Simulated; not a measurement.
## Which way do the moments of GdSi2Rh2 point?

Aim: the direction that the moments of GdSi2Rh2 prefer, and how far the answer is converged.

Main program and level: unnamed code; PBEsol with U = 6 eV on Gd f; plane-wave spin-polarised DFT, collinear, default PAW files, self-consistent single point.

Report form: the programs' logs are mostly left out.

## (1) The structure

It takes space group I4/mmm (No. 139, tetragonal). The conventional cell has a = 4.054 Å, b = 4.054 Å, c = 10.013 Å, α = 90.00°, β = 90.00°, γ = 90.00°. Nearest to Gd lie 10 Si at 3.12 to 3.77 Å and 8 Rh at 3.22 Å. Si has 4 Rh at 2.39 Å and 1 Si at 2.47 Å and 5 Gd at 3.12 to 3.77 Å nearest. Rh has 4 Si at 2.39 Å and 4 Rh at 2.87 Å and 4 Gd at 3.22 Å nearest. Farther neighbours are not listed.

As a file:

```cif
data_structure
_symmetry_space_group_name_H-M 'I4/mmm'
_symmetry_Int_Tables_number 139
_cell_length_a 4.0542
_cell_length_b 4.0542
_cell_length_c 10.0127
_cell_angle_alpha 90.000
_cell_angle_beta 90.000
_cell_angle_gamma 90.000
_cell_volume 164.58
loop_
_atom_site_label
_atom_site_type_symbol
_atom_site_symmetry_multiplicity
_atom_site_Wyckoff_symbol
_atom_site_fract_x
_atom_site_fract_y
_atom_site_fract_z
_atom_site_occupancy
Gd1 Gd 2 a 0.00000 0.00000 0.00000 1
Si1 Si 4 e 0.50000 0.50000 0.12313 1
Rh1 Rh 4 d 0.00000 0.50000 0.25000 1
```

## (2) Self-consistent state

The anisotropy is taken about the antiferromagnetic state from the start «antiferro q=(1/2,1/2,1/2) +−», the lowest with moments of 4 typed orders that finished; other orders were not tried. Wavevectors q are in fractions of the reciprocal vectors of the smallest cell of the crystal, not of the conventional one.

Contents of input.yaml:

```yaml
crystal:
  lattice:
    - [-4.05424238, 4.05424238, 10.01273696]
    - [0.0, 0.0, 10.01273696]
    - [0.0, 4.05424238, 0.0]
  atoms:
    - { symbol: Gd, position: [0.0, 0.0, 0.0], spin: 7.0 }
    - { symbol: Gd, position: [0.5, 0.0, 0.0], spin: -7.0 }
    - { symbol: Si, position: [0.0, 0.62313372, 0.0] }
    - { symbol: Si, position: [0.5, 0.62313372, 0.0] }
    - { symbol: Si, position: [0.0, 0.37686628, 0.0] }
    - { symbol: Si, position: [0.5, 0.37686628, 0.0] }
    - { symbol: Rh, position: [0.0, 0.25, 0.5] }
    - { symbol: Rh, position: [0.5, 0.25, 0.5] }
    - { symbol: Rh, position: [0.5, 0.75, 0.5] }
    - { symbol: Rh, position: [0.0, 0.75, 0.5] }
magnetization:
  spin_polarized: true
kpoints:
  mp_grid: { grid: [7, 14, 14] }
hamiltonian:
  xc: pbesol
  hubbard: { sites: [{ species: Gd, l: f, u_eff: 6.0 }] }
scf:
  occupations: { method: fermi_dirac, width: 0.05 }
checkpoint:
  write: ground.run
  compress: false
  write_wavefunctions: false
  write_every: 100000
```

Command:

```sh
$ dft run input.yaml --threads 4 --pin off --max-ram 8192MiB --backend cpu --events-out ev --progress --plain --runs-dir out
```

The job ended after 73 s (4 threads of Arm Neoverse V1, shared host; peak memory 3 GiB).

Site moment by atom:

```csv
atom,site moment (μB)
Gd1,7.12
Gd2,-7.12
Si3,0.00
Si4,0.00
Si5,0.00
Si6,0.00
Rh7,0.00
Rh8,0.00
Rh9,0.00
Rh10,0.00
```

## (3) Anisotropy on a 5×10×10 mesh

Without spin–orbit coupling the computed energy does not depend on the moments' direction. This run adds it in second variation and turns the moments along several directions.

input.yaml: that of step 2 with these lines changed.

```diff
@@ -6,4 +6,4 @@
   atoms:
-    - { symbol: Gd, position: [0.0, 0.0, 0.0], spin: 7.0 }
-    - { symbol: Gd, position: [0.5, 0.0, 0.0], spin: -7.0 }
+    - { symbol: Gd, position: [0.0, 0.0, 0.0], spin: 7.1 }
+    - { symbol: Gd, position: [0.5, 0.0, 0.0], spin: -7.1 }
     - { symbol: Si, position: [0.0, 0.62313372, 0.0] }
@@ -25,6 +25,9 @@
   occupations: { method: fermi_dirac, width: 0.05 }
+  lower_state_search: "off"
+output:
+  eigenstates:
+    nscf_kmesh: { grid: [5, 10, 10] }
+    top_band: c180
+    magnetocrystalline_anisotropy: {}
 checkpoint:
-  write: ground.run
-  compress: false
-  write_wavefunctions: false
-  write_every: 100000
+  read: ground.run
```

Wall time 5.3 min (4 threads); peak memory 3.6 GiB.

This step gave:

| Property | Result |
| --- | --- |
| free energy | -46308.2146 eV |
| symmetry operations | 16 |
| final state | antiferromagnetic |
| electrons in the Hubbard shells | 7.020, 7.020 electrons |
| kernel scale | 1.012 |
| Goldstone residual | 0.007172 |
| uniaxial constants K1, K2 | 0.06632, 0.01181 meV |
| K1, K2 by tetrahedra | 0.07666, 0.005341 meV |

Force theorem, second variation; meV a cell from the first direction. Anisotropy, by row:

```csv
x,y,z,energy (meV),energy tetrahedra (meV),beyond first order (meV),on atom Gd1 (meV),on atom Gd2 (meV),on atom Si3 (meV),on atom Si4 (meV),on atom Si5 (meV)
0,0,1,0,0,0.4643,0,0,0,0,0
-0.7071,0.7071,0,0.07752,0.08114,0.4016,0.1154,0.1154,1.52e-4,1.52e-4,1.52e-4
-1,0,0,0.07874,0.08285,0.4011,0.1161,0.1161,1.38e-4,1.38e-4,1.38e-4
-0.5,0.5,0.7071,0.03596,0.03945,0.3682,0.05639,0.05639,8.37e-5,8.37e-5,8.37e-5
```

Energies count from the first direction. A cell here is the cell of the run, with 10 atoms. «Beyond first order» is the run's estimate of what its approximation leaves out. The last columns give the parts found on single atoms (the first five of 10), which need not add up to the whole.

The directions spread over 0.0787 meV a cell, the easiest of those tried, (0.00, 0.00, 1.00), lying 0° from the conventional c axis. The largest of the run's measures of uncertainty (scatter between sub-meshes where computed, gap between the sums, terms beyond first order) is 0.464 meV.

## (4) Anisotropy on a 11×22×22 mesh

Differences of this size are sensitive to the sampling, so the pass is repeated on another mesh.

input.yaml: that of step 3 with these lines changed.

```diff
@@ -28,3 +28,3 @@
   eigenstates:
-    nscf_kmesh: { grid: [5, 10, 10] }
+    nscf_kmesh: { grid: [11, 22, 22] }
     top_band: c180
```

Run time: 1.4 s. Hardware: 4 threads; peak memory 0.28 GiB.

The run ended with an error.

The program's message: “Error: memory limit exceeded: the `pass consumer` phase of `eigenstates` needs 9.37 GiB against the run's memory maximum of 8.00 GiB; largest carriers: PAW projections, building 6.40 GiB, table of eig …”

The program's reason: memory limit exceeded: the `pass consumer` phase of `eigenstates` needs 9.37 GiB against the run's memory maximum of 8.00 GiB.

## (5) Results

```yaml
spread_of_the_directions_energies: 0.0787 meV a cell
largest_measure_of_uncertainty: 0.464 meV
```

The easy direction is not determined: the directions spread over 0.0787 meV a cell, while its error estimate, its scatter between sub-meshes or the gap between its two sums reaches 0.464 meV. One mesh alone gave a result, so convergence is untested.

**Limits.** The dipole–dipole energy is not included. The cell is a computed entry of a database, at its computed volume; whether it is the phase that this substance takes at low temperature was not checked, so the results belong to this structure alone. The 4f shell is half filled, so it carries no orbital moment to first order.

[Logs and program files are shortened in this print: banners, set-up blocks, solver, clock and traceback lines can be left out without a mark of their own.]

[Logs are printed without paths, hosts, clocks, repeated set-up lines and the standing remarks that a program may print on its own settings, such as how far it seeks lower states.]

[Hosts, paths, dates, database ids (printed as entryN), source tags and the programs' standing remarks are cut or masked in the printed files.]

[Where a cell is said to come from a database of computed structures, the database is the Materials Project.]
